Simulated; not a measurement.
# F_O (0) in a 54-atom cell of MgO (Fm-3m)

Wanted: the geometry of F_O at charge 0 in MgO (Fm-3m), and the states that it brings. We take a cell of 54 host atoms with 1 O taken out and 1 F put in.

Program: an electronic-structure code. Level of theory: plane-wave PAW DFT, r2SCAN; relaxation and single points of a defect supercell. Results are calculated unless marked as measured.

### Step 1. Starting point

The cell holds 54 atoms: 27 Mg, 26 O and 1 F. Its edges and angles: a = 8.925 Å, b = 8.925 Å, c = 8.925 Å, α = 60.0°, β = 60.0°, γ = 60.0°. It derives from MgO (space group Fm-3m). Nearest the centre at fractional (0.500, 0.500, 0.500): F28 at 0.00 Å, Mg51 at 2.10 Å, Mg47 at 2.10 Å, Mg35 at 2.10 Å, Mg45 at 2.10 Å, Mg29 at 2.10 Å, Mg33 at 2.10 Å, O30 at 2.98 Å.

Coordinates:

```xyz
54
Lattice="0.0000 6.3112 6.3112 6.3112 0.0000 6.3112 6.3112 6.3112 0.0000" Properties=species:S:1:pos:R:3 pbc="T T T"
Mg    0.0000    0.0000    0.0000
O     2.1037    2.1037    2.1037
Mg    2.1037    2.1037    0.0000
O     4.2075    4.2075    2.1037
Mg    4.2075    4.2075    0.0000
O     6.3112    6.3112    2.1037
Mg    2.1037    0.0000    2.1037
O     4.2075    2.1037    4.2075
Mg    4.2075    2.1037    2.1037
O     6.3112    4.2075    4.2075
Mg    6.3112    4.2075    2.1037
O     8.4150    6.3112    4.2075
Mg    4.2075    0.0000    4.2075
O     6.3112    2.1037    6.3112
Mg    6.3112    2.1037    4.2075
O     8.4150    4.2075    6.3112
Mg    8.4150    4.2075    4.2075
O    10.5187    6.3112    6.3112
Mg    0.0000    2.1037    2.1037
O     2.1037    4.2075    4.2075
Mg    2.1037    4.2075    2.1037
O     4.2075    6.3112    4.2075
Mg    4.2075    6.3112    2.1037
O     6.3112    8.4150    4.2075
Mg    2.1037    2.1037    4.2075
O     4.2075    4.2075    6.3112
Mg    4.2075    4.2075    4.2075
F     6.3112    6.3112    6.3112
Mg    6.3112    6.3112    4.2075
O     8.4150    8.4150    6.3112
Mg    4.2075    2.1037    6.3112
O     6.3112    4.2075    8.4150
Mg    6.3112    4.2075    6.3112
O     8.4150    6.3112    8.4150
Mg    8.4150    6.3112    6.3112
O    10.5187    8.4150    8.4150
Mg    0.0000    4.2075    4.2075
O     2.1037    6.3112    6.3112
Mg    2.1037    6.3112    4.2075
O     4.2075    8.4150    6.3112
Mg    4.2075    8.4150    4.2075
O     6.3112   10.5187    6.3112
Mg    2.1037    4.2075    6.3112
O     4.2075    6.3112    8.4150
Mg    4.2075    6.3112    6.3112
O     6.3112    8.4150    8.4150
Mg    6.3112    8.4150    6.3112
O     8.4150   10.5187    8.4150
Mg    4.2075    4.2075    8.4150
O     6.3112    6.3112   10.5187
Mg    6.3112    6.3112    8.4150
O     8.4150    8.4150   10.5187
Mg    8.4150    8.4150    8.4150
O    10.5187   10.5187   10.5187
```

Screening for the image-charge correction: ε∞ = 3.24, ε0 = 10.37, from a response run on this crystal (DFPT, PBEsol) at that run's own cell.

The cell's shortest repeat is 8.9 Å.

The total moment is held at 1 μB.

### Step 2. Relaxing the atoms, r2SCAN

Each atom starts 0.05 Å or so off its site in a random direction: a symmetric start keeps its symmetry, and would miss off-centre moves and Jahn–Teller distortions. Forces are taken at one point at (¼, ¼, ¼). The electron count is odd, so at least one spin is unpaired; this run locks the moment at 1 μB.

Input file q0_M1.relax/input.yaml:

```yaml
crystal:
  lattice:
    - [0.0, 2.10374764, 2.10374764]
    - [2.10374764, 0.0, 2.10374764]
    - [2.10374764, 2.10374764, 0.0]
  atoms:
    - { symbol: Mg, position: [0.0, 0.0, 0.0] }
    - { symbol: O, position: [0.5, 0.5, 0.5] }
  supercell: [3, 3, 3]
  defects: [{ substitution: { at: 27, symbol: F } }]
basis:
  ecutwfc: 500
  xc_grid: 2
hamiltonian:
  xc: r2scan
  pseudopotentials: { kind: paw, paw: { folder: soft_1 } }
kpoints:
  mp_grid: { grid: [1, 1, 1], shift: [0.25, 0.25, 0.25] }
magnetization:
  spin_polarized: true
  initial_magnetization: 1
  spin_locking: { lock_magnetization: hard }
scf:
  occupations: { method: fixed }
  max_iter: 60
output:
  forces: true
  charged_corrections: { epsilon: 3.24, static_epsilon: 10.37 }
relax:
  f_tol: 0.02
  max_steps: 80
  random_displacement: { amplitude: 0.05, seed: 3303 }
checkpoint:
  write: "../q0_M1.relax.run"
  compress: false
  write_wavefunctions: true
  write_every: 100000
```

Launch:

```
dft run input.yaml --threads 4 --pin off --max-ram 7536MiB --backend cpu --events-out ev --progress --plain --runs-dir out
```

Numbers of over 12 decimals in the logs are rounded to 6 here.

Log:

```text
[... repeated set-up lines and file paths are left out, and long positions are rounded to six places ...]
Warning: This run holds its total moment fixed (magnetization.spin_locking.lock_magnetization: hard) and mixes its density by anderson or broyden (scf.mixing.algorithm, typed or taken by auto). [...]
Engine: dft, aarch64-unknown-linux-gnu
Pseudopotentials: kind: paw
Pseudopotential: Mg, paw, valence charge 10, recommended cutoff 500 eV (meta_gga), soft_1/Mg.paw
Pseudopotential: O, paw, valence charge 6, recommended cutoff 500 eV (meta_gga), soft_1/O.paw
Pseudopotential: F, paw, valence charge 7, recommended cutoff 500 eV (meta_gga), soft_1/F.paw
Functional definition: r2SCAN
  parameter k0 = 0.174
  parameter k1 = 0.065
  parameter a1 = 4.9479
  exchange = r2scan_x(k0 = k0, k1 = k1, a1 = a1)
  correlation = r2scan_c
Crystal: 54 atoms, lattice volume = 502.776 Å³
Basis set: ecut = 500 eV, 12675 PW (Γ), exchange–correlation on 144×144×144 points (8 copies of the dense FFT grid, shifted against one another)
Bands: 271, of which v1, the nominal top of the filled ones, is band 217 counted from 1 (216 counted from 0)
Symmetry: 1 space group operations
k-points: 1
Non-local potential: Mg, projectors of the file, l = 0: 3, l = 1: 2, l = 2: 1
Non-local potential: O, projectors of the file, l = 0: 2, l = 1: 2, l = 2: 1
Non-local potential: F, projectors of the file, l = 0: 2, l = 1: 2, l = 2: 1
PAW form: soft (Blöchl's): semilocal exchange-correlation on the pseudo side does not see the compensation charge
PAW frozen core: Mg, regenerated for the run's functional (the file was generated under x = pbe(κ = 0.804, μ = 0.219515), c = pbe(β = 0.066725))
PAW frozen core: O, regenerated for the run's functional (the file was generated under x = pbe(κ = 0.804, μ = 0.219515), c = pbe(β = 0.066725))
PAW frozen core: F, regenerated for the run's functional (the file was generated under x = pbe(κ = 0.804, μ = 0.219515), c = pbe(β = 0.066725))
PAW one-centre angular grid: Mg, 302 points (default); XC on 224 Gauss nodes
PAW one-centre angular grid: O, 302 points (default); XC on 160 Gauss nodes
PAW one-centre angular grid: F, 302 points (default); XC on 160 Gauss nodes
Initial density: superposition of atomic densities (chi_scale 0.1, normalization cell, long waves kept (reshape's long-wave potential 0.27 eV rms))
Starting moments: Σ|m| = 1 μB on 54 of 54 sites
Initial wavefunctions: pseudopotential atomic-orbital guess
Functional: x = r2scan, c = r2scan; τ floored in thin density (d = 2e-4 eV/Å³)
SCF iter   1: F=—  HF=-67688.200872 eV  |F-HF|=—  |Δ(HF+E_count)|=         —  Δρ=5.44e-2 (↑5.15e-2 ↓5.44e-2)  dr2=4.76e1  dr2_τ=6.27e-1  dr2_m=2.08e-2  M=1.000 μB ∫|m|=1.000 μB  β_m=1.20  ethr=3.10e-3  ⟨swp⟩=4.0  Hψ=1568  notcnv=0  defer=96
preconditioner: auto → Resta (q_TF=auto, 2.661 Å⁻¹)  ε∞=3.0  [insulator: Δε(μ)=2.011 eV  Ē_g=17.157 eV  n_scr=168 (ndim 8)  ℏωp=24.4 eV  f_vac=0.000  ε∞_Penn≈3.0]
spin=Collinear: Resta preconditioning applied to the charge; magnetization (m = ρ↑ − ρ↓) channel mixes plain (no charge-response kernel on spin).
SCF iter   2: F=—  HF=-67687.369803 eV  |F-HF|=—  |Δ(HF+E_count)|=   8.31e-1  Δρ=2.92e-2 (↑2.92e-2 ↓2.87e-2)  dr2=1.42e1  dr2_τ=1.28e-1  dr2_m=1.29e-3  M=1.000 μB ∫|m|=1.034 μB  β_m=1.20  ethr=3.10e-3  ⟨swp⟩=4.0  Hψ=1173  notcnv=0  defer=95  κ⁻¹=1.0e0(r=1)
SCF iter   3: F=—  HF=-67688.540583 eV  |F-HF|=—  |Δ(HF+E_count)|=    1.17e0  Δρ=1.71e-2 (↑1.66e-2 ↓1.71e-2)  dr2=4.38e0  dr2_τ=4.84e-2  dr2_m=1.12e-3  M=1.000 μB ∫|m|=1.037 μB  β_m=1.20  ethr=3.10e-3  ⟨swp⟩=3.0  Hψ=760  notcnv=0  defer=101  κ⁻¹=6.4e-2(r=2)
SCF iter   4: F=—  HF=-67690.233480 eV  |F-HF|=—  |Δ(HF+E_count)|=    1.69e0  Δρ=5.84e-3 (↑5.84e-3 ↓5.81e-3)  dr2=3.63e-1  dr2_τ=9.84e-3  dr2_m=1.45e-3  M=1.000 μB ∫|m|=1.046 μB  β_m=1.20  ethr=1.01e-3  ⟨swp⟩=3.5  Hψ=977  notcnv=0  defer=105  κ⁻¹=7.9e-3(r=3)
SCF iter   5: F=—  HF=-67690.347291 eV  |F-HF|=—  |Δ(HF+E_count)|=   1.14e-1  Δρ=2.75e-3 (↑2.75e-3 ↓2.62e-3)  dr2=8.83e-2  dr2_τ=1.41e-3  dr2_m=3.67e-4  M=1.000 μB ∫|m|=1.043 μB  β_m=1.20  ethr=8.38e-5  ⟨swp⟩=2.5  Hψ=738  notcnv=0  defer=105  κ⁻¹=1.5e-3(r=4)
SCF iter   6: F=—  HF=-67690.386741 eV  |F-HF|=—  |Δ(HF+E_count)|=   3.95e-2  Δρ=1.19e-3 (↑9.64e-4 ↓1.19e-3)  dr2=1.22e-2  dr2_τ=3.06e-4  dr2_m=3.91e-4  M=1.000 μB ∫|m|=1.041 μB  β_m=1.20  ethr=2.04e-5  ⟨swp⟩=3.0  Hψ=889  notcnv=0  defer=105  κ⁻¹=3.9e-4(r=5)
SCF iter   7: F=—  HF=-67690.391556 eV  |F-HF|=—  |Δ(HF+E_count)|=   4.81e-3  Δρ=4.65e-4 (↑4.65e-4 ↓4.40e-4)  dr2=1.61e-3  dr2_τ=5.75e-5  dr2_m=2.89e-5  M=1.000 μB ∫|m|=1.040 μB  β_m=1.20  ethr=2.83e-6  ⟨swp⟩=2.0  Hψ=671  notcnv=0  defer=105  κ⁻¹=8.7e-5(r=6)
SCF iter   8: F=—  HF=-67690.394620 eV  |F-HF|=—  |Δ(HF+E_count)|=   3.06e-3  Δρ=2.19e-4 (↑2.13e-4 ↓2.19e-4)  dr2=4.05e-4  dr2_τ=1.43e-5  dr2_m=1.35e-6  M=1.000 μB ∫|m|=1.039 μB  β_m=1.20  ethr=3.71e-7  ⟨swp⟩=2.0  Hψ=763  notcnv=0  defer=105  κ⁻¹=6.1e-6(r=7)
SCF iter   9: F=—  HF=-67690.395262 eV  |F-HF|=—  |Δ(HF+E_count)|=   6.42e-4  Δρ=7.19e-5 (↑7.19e-5 ↓7.07e-5)  dr2=5.39e-5  dr2_τ=1.51e-6  dr2_m=1.26e-6  M=1.000 μB ∫|m|=1.039 μB  β_m=1.20  ethr=9.36e-8  ⟨swp⟩=2.0  Hψ=886  notcnv=0  defer=105  κ⁻¹=2.1e-6(r=8)
SCF iter  10: F=—  HF=-67690.395338 eV  |F-HF|=—  |Δ(HF+E_count)|=   7.58e-5  Δρ=3.10e-5 (↑2.88e-5 ↓3.10e-5)  dr2=1.32e-5  dr2_τ=2.51e-7  dr2_m=4.21e-8  M=1.000 μB ∫|m|=1.039 μB  β_m=1.20  ethr=2.31e-9  ⟨swp⟩=4.0  Hψ=1446  notcnv=0  κ⁻¹=8.4e-7(r=8)
SCF iter  11: F=-67690.395341 eV  HF=-67690.395342 eV  |F-HF|=1.04e-6  |Δ(HF+E_count)|=   4.76e-6  Δρ=1.63e-5 (↑1.63e-5 ↓1.58e-5)  dr2=2.35e-6  dr2_τ=4.93e-8  dr2_m=2.80e-8  M=1.000 μB ∫|m|=1.039 μB  ethr=2.31e-9  ⟨swp⟩=3.0  Hψ=1345  notcnv=0
SCF 1 converged in 11 iterations: F = -67690.395341 eV  dr2 = 2.35e-6
  greatest PAW one-centre occupation: 1.000 electrons in one spin orbital (limit 2), on the Mg atom at site 40 (counted from 0), in its partial waves of l = 0
relax step   1: F+E_penalty+E_count = -67690.39534131 eV  Δ(F+E_penalty+E_count) = +0.000e0 eV  max|allowed force component| = 2.071e0 eV/Å  Δτ_max = 0.0000 Å  (11 SCF iters, dr2 threshold 1.00e-5 eV, accepted)
[... the SCF cycles and remarks between the steps are left out from here to the last step ...]
relax step   2: F+E_penalty+E_count = -67691.23280945 eV  Δ(F+E_penalty+E_count) = -8.375e-1 eV  max|allowed force component| = 1.001e0 eV/Å  Δτ_max = 0.0732 Å  (7 SCF iters, dr2 threshold 1.00e-4 eV, accepted)
relax step   3: F+E_penalty+E_count = -67691.55933108 eV  Δ(F+E_penalty+E_count) = -3.265e-1 eV  max|allowed force component| = 3.622e-2 eV/Å  Δτ_max = 0.0728 Å  (7 SCF iters, dr2 threshold 6.26e-5 eV, accepted)
relax step   4: F+E_penalty+E_count = -67691.55933207 eV  Δ(F+E_penalty+E_count) = -9.877e-7 eV  max|allowed force component| = 3.704e-2 eV/Å  Δτ_max = 0.0000 Å  (5 SCF iters, accepted)
SCF iter   1: F=—  HF=-67691.559450 eV  |F-HF|=—  |Δ(HF+E_count)|=         —  Δρ=2.76e-4 (↑2.70e-4 ↓2.76e-4)  dr2=8.52e-4  dr2_τ=1.42e-3  dr2_m=2.55e-6  M=1.000 μB ∫|m|=1.026 μB  β_m=1.20  ethr=1.52e-6  ⟨swp⟩=5.0  Hψ=969  notcnv=0  defer=105
SCF iter   2: F=—  HF=-67691.559895 eV  |F-HF|=—  |Δ(HF+E_count)|=   4.45e-4  Δρ=1.86e-4 (↑1.86e-4 ↓1.86e-4)  dr2=4.04e-4  dr2_τ=8.22e-6  dr2_m=2.05e-7  M=1.000 μB ∫|m|=1.026 μB  β_m=1.20  ethr=1.97e-7  ⟨swp⟩=2.0  Hψ=801  notcnv=0  defer=105  κ⁻¹=1.0e0(r=1)
SCF iter   3: F=—  HF=-67691.559904 eV  |F-HF|=—  |Δ(HF+E_count)|=   9.32e-6  Δρ=8.96e-5 (↑8.71e-5 ↓8.96e-5)  dr2=9.04e-5  dr2_τ=1.92e-6  dr2_m=1.52e-7  M=1.000 μB ∫|m|=1.026 μB  β_m=1.20  ethr=9.32e-8  ⟨swp⟩=2.0  Hψ=626  notcnv=0  defer=93  κ⁻¹=7.6e-2(r=2)
SCF iter   4: F=—  HF=-67691.560524 eV  |F-HF|=—  |Δ(HF+E_count)|=   6.19e-4  Δρ=2.34e-5 (↑2.26e-5 ↓2.34e-5)  dr2=5.04e-6  dr2_τ=8.92e-8  dr2_m=2.38e-8  M=1.000 μB ∫|m|=1.026 μB  β_m=1.20  ethr=2.09e-8  ⟨swp⟩=2.0  Hψ=872  notcnv=0  defer=92  κ⁻¹=1.4e-3(r=3)
SCF iter   5: F=—  HF=-67691.560526 eV  |F-HF|=—  |Δ(HF+E_count)|=   2.48e-6  Δρ=1.27e-5 (↑1.27e-5 ↓1.15e-5)  dr2=1.39e-6  dr2_τ=2.02e-8  dr2_m=2.28e-8  M=1.000 μB ∫|m|=1.026 μB  β_m=1.20  ethr=1.17e-9  ⟨swp⟩=2.5  Hψ=729  notcnv=0  defer=92  κ⁻¹=5.3e-4(r=4)
SCF iter   6: F=—  HF=-67691.560527 eV  |F-HF|=—  |Δ(HF+E_count)|=   6.96e-7  Δρ=5.65e-6 (↑4.80e-6 ↓5.65e-6)  dr2=2.91e-7  dr2_τ=4.78e-9  dr2_m=3.44e-9  M=1.000 μB ∫|m|=1.026 μB  β_m=1.20  ethr=3.21e-10  ⟨swp⟩=2.5  Hψ=842  notcnv=0  defer=92  κ⁻¹=1.1e-4(r=5)
SCF iter   7: F=—  HF=-67691.560527 eV  |F-HF|=—  |Δ(HF+E_count)|=   1.03e-7  Δρ=2.12e-6 (↑2.12e-6 ↓1.68e-6)  dr2=2.80e-8  dr2_τ=9.86e-10  dr2_m=1.06e-9  M=1.000 μB ∫|m|=1.026 μB  β_m=1.20  ethr=2.31e-11  ⟨swp⟩=3.5  Hψ=1417  notcnv=0  κ⁻¹=2.8e-5(r=6)
SCF iter   8: F=-67691.560527 eV  HF=-67691.560527 eV  |F-HF|=1.19e-8  |Δ(HF+E_count)|=   1.98e-8  Δρ=1.28e-6 (↑1.27e-6 ↓1.28e-6)  dr2=1.14e-8  dr2_τ=3.95e-10  dr2_m=1.63e-11  M=1.000 μB ∫|m|=1.026 μB  ethr=6.48e-12  ⟨swp⟩=3.0  Hψ=1093  notcnv=0
SCF 5 converged in 8 iterations: F = -67691.560527 eV  dr2 = 1.14e-8
relax step   5: F+E_penalty+E_count = -67691.56052713 eV  Δ(F+E_penalty+E_count) = -1.195e-3 eV  max|allowed force component| = 2.054e-3 eV/Å  Δτ_max = 0.0070 Å  (8 SCF iters, accepted)
NSCF: frozen V_eff on 1 k-points
the band table was solved once a step of the walk had ended and its energy, with any forces and stress, was formed, with the checks that follow a solve (2213 applications of the Hamiltonian). They found nothing against the state; [...]
iter 1 solved again at ethr=2.64e-12 eV; its pass at ethr=3.10e-3 eV (dr2=1.14e-8 eV) is discarded
SCF iter   1: F=—  HF=-67691.560527 eV  |F-HF|=—  |Δ(HF+E_count)|=         —  Δρ=1.28e-6 (↑1.27e-6 ↓1.28e-6)  dr2=1.14e-8  dr2_τ=3.95e-10  dr2_m=1.81e-11  M=1.000 μB ∫|m|=1.026 μB  β_m=1.20  ethr=2.64e-12  ⟨swp⟩=1.0  Hψ=1506  notcnv=0
SCF iter   2: F=-67691.560527 eV  HF=-67691.560527 eV  |F-HF|=6.91e-9  |Δ(HF+E_count)|=   5.89e-9  Δρ=9.30e-7 (↑9.30e-7 ↓9.25e-7)  dr2=6.39e-9  dr2_τ=2.17e-10  dr2_m=6.16e-13  M=1.000 μB ∫|m|=1.026 μB  ethr=2.63e-12  ⟨swp⟩=2.0  Hψ=983  notcnv=0
SCF 6 converged in 2 iterations: F = -67691.560527 eV  dr2 = 6.39e-9
NSCF: frozen V_eff on 1 k-points
the band table was solved once a step of the walk had ended and its energy, with any forces and stress, was formed, with the checks that follow a solve (1563 applications of the Hamiltonian). They found nothing against the state; [...]
SCF converged after 2 iterations
Stability not checked: this state was not tested for a lower state beside it, because the mixer in use, unlike msr1, does not test its closes by its own steps (another_mixer; see scf.mixing.algorithm and scf.lower_state_search)
Magnetization: 1.0000 μB (217.0000 up, 216.0000 down)
Absolute magnetization: 1.0257 μB (∫|ρ↑−ρ↓|, with the PAW one-centre terms)
Spin contamination: 0.0002 ħ² per cell (⟨S²⟩ above its minimum at these occupations)
Per-site moments (μB) at R_I (Å): [(0.00355473, 0.862258), (0.00821599, 0.866843), (0.00530053, 0.866888), [... 51 left out ...]
Free energy (F): -67691.560527 eV
Harris-Foulkes:  -67691.560527 eV  (|F-HF|=6.91e-9)
Internal energy: -67691.560527 eV  (E = F + TS)
E sigma→0 (E₀):  -67691.560527 eV
Fermi energy:    13.544692 (↑ 13.544692, ↓ 7.659835) eV
--- Per-component energies (eV) ---
  E_band       = -8455.806560
  E_kinetic    = 6640.447508
  E_local      = -45952.746805  (includes V_loc(G=0)·N_el)
  E_nonlocal   = 6696.739786
  E_hartree    = 15290.306799
  E_xc         = -2672.622636
  E_vxc        = -3852.494784  (∫ρ·V_xc dr)
  E_paw        = -12711.328457  (= ΣΔE_a)
  E_vpaw       = -2815.427804  (= ΣTr[D̂ρ^β])
  E_aug_tail   = 0.007701  (compensation charges beyond the density's cutoff)
  E_vtau       = 247.054315  (kinetic-family band-sum trace: ∫τ·v_τ [+ j·A + Jᵃ·Aᵃ] dr)
  E_ewald      = -34980.794945
  E_core_change = -1.569479  (= ΣΔE_core)
  E_smearing   = -0.000000  (= −TS)
  E_closure    = 0.000000  (closes the sum)
  Σ components = -67691.560527   (vs F -67691.560527, Δ=0.00e0)
--- Forces (eV/Å), atoms counted from 1 ---
  atom   1  Mg    -0.00093504     0.00031119     0.00129425
  atom   2  O      0.00063042    -0.00046610     0.00151049
  [... 9 atoms left out ...]
  atom  12  O      0.00074450     0.00246617    -0.00104807
  [... 15 atoms left out ...]
  atom  28  F      0.00003606     0.00007488     0.00006345
  atom  29  Mg     0.00072801    -0.00027223    -0.00012433
  atom  30  O      0.00135133     0.00176578    -0.00169759
  [... 1 atom left out ...]
  atom  32  O     -0.00044181    -0.00054356     0.00000568
  atom  33  Mg     0.00140154     0.00018032    -0.00102834
  [... 1 atom left out ...]
  atom  35  Mg     0.00130305     0.00026372     0.00178798
  [... 9 atoms left out ...]
  atom  45  Mg    -0.00082140     0.00020065     0.00090140
  [... 1 atom left out ...]
  atom  47  Mg     0.00224399     0.00116884     0.00079468
  [... 3 atoms left out ...]
  atom  51  Mg     0.00107060     0.00063230     0.00033821
  [... 3 atoms left out ...]
  max |Σ_I F_I| component: 3.00e-2 eV/Å
--- Band table (eV) ---
  k-point 0 ↑: bands = ["-67.4120", "-67.4105", "-67.4104", "-67.4104", [... 263 left out ...] "21.2805", "21.2806", "21.3313", "21.3668"]
  k-point 0 ↓: bands = ["-67.4054", "-67.4040", "-67.4039", "-67.4038", [... 263 left out ...] "21.3554", "21.3556", "21.4107", "21.4602"]
--- Relaxed structure (5 steps of the walk, 5 accepted, 0 SCFs on fresh bases) ---
  F+E_penalty+E_count = -67691.56052713 eV   max|allowed force component| = 2.054e-3 eV/Å
  atoms:
    - { symbol: Mg, position: [-9.607423697510267e-5, 0.000159, 0.000620] }
    - { symbol: O, position: [0.166423, 0.166639, 0.167108] }
    [... 9 atoms left out ...]
    - { symbol: O, position: [0.169005, 0.500162, 0.831505] }
    [... 15 atoms left out ...]
    - { symbol: F, position: [0.499933, 0.500144, 0.500611] }
    - { symbol: Mg, position: [0.325767, 0.325980, 0.674716] }
    - { symbol: O, position: [0.499943, 0.500178, 0.831524] }
    [... 1 atom left out ...]
    - { symbol: O, position: [0.499925, 0.831089, 0.169687] }
    - { symbol: Mg, position: [0.325773, 0.674285, 0.326423] }
    [... 1 atom left out ...]
    - { symbol: Mg, position: [0.325812, 0.674296, 0.674756] }
    [... 9 atoms left out ...]
    - { symbol: Mg, position: [0.674039, 0.325974, 0.326461] }
    [... 1 atom left out ...]
    - { symbol: Mg, position: [0.674093, 0.326031, 0.674735] }
    [... 3 atoms left out ...]
    - { symbol: Mg, position: [0.674090, 0.674316, 0.326484] }
    [... 3 atoms left out ...]
```

The job ended after 2.3 min (4 threads of Arm Neoverse V1, shared host; peak memory 2.4 GiB).

Relaxation path:

```
step  energy less that of the first step (eV)  largest force component (eV/Å)
   1                                   0.0000                          2.0713
   2                                  -0.8375                          1.0006
   3                                  -1.1640                          0.0362
   4                                  -1.1640                          0.0370
   5                                  -1.1652                          0.0021
```

The atoms that moved most (Å, from the sites as typed, ahead of the random displacement, the mean shift of all atoms taken out):

```
atom      dx      dy      dz  length
Mg29   0.000   0.000  -0.095   0.095
Mg33   0.000  -0.095   0.000   0.095
Mg51   0.000   0.000   0.095   0.095
Mg45  -0.095   0.000   0.000   0.095
Mg47   0.000   0.094   0.000   0.094
Mg35   0.094   0.000   0.000   0.094
 O12  -0.015   0.000   0.015   0.022
 O24   0.000  -0.015   0.015   0.022
```

The largest force component ends at 0.0021 eV/Å, within the tolerance of 0.02 eV/Å. The energy fell by 1.17 eV, counted from the randomly displaced start.

Neighbours of F28 at the end:

```
atom  distance (Å)
Mg47         2.198
Mg35         2.198
Mg45         2.198
Mg51         2.198
Mg29         2.198
Mg33         2.199
 O24         2.954
 O12         2.954
 O44         2.954
 O16         2.954
 O40         2.954
 O32         2.954
 O30         2.954
 O26         2.954
 O46         2.954
 O34         2.954
```

(Part 1 of 2 ends here.)

[Logs are printed without paths, hosts, clocks, repeated set-up lines and the standing remarks that a program may print on its own settings, such as how far it seeks lower states.]

[Hosts, paths, dates, database ids (printed as entryN), source tags and the programs' standing remarks are cut or masked in the printed files.]

[A defect's name tells the site on which it was built; relaxed atoms can leave that site.]

[For some hosts the program warned that the k-mesh of the response run may be too coarse for force constants and the static dielectric constant; such warnings are not shown here.]
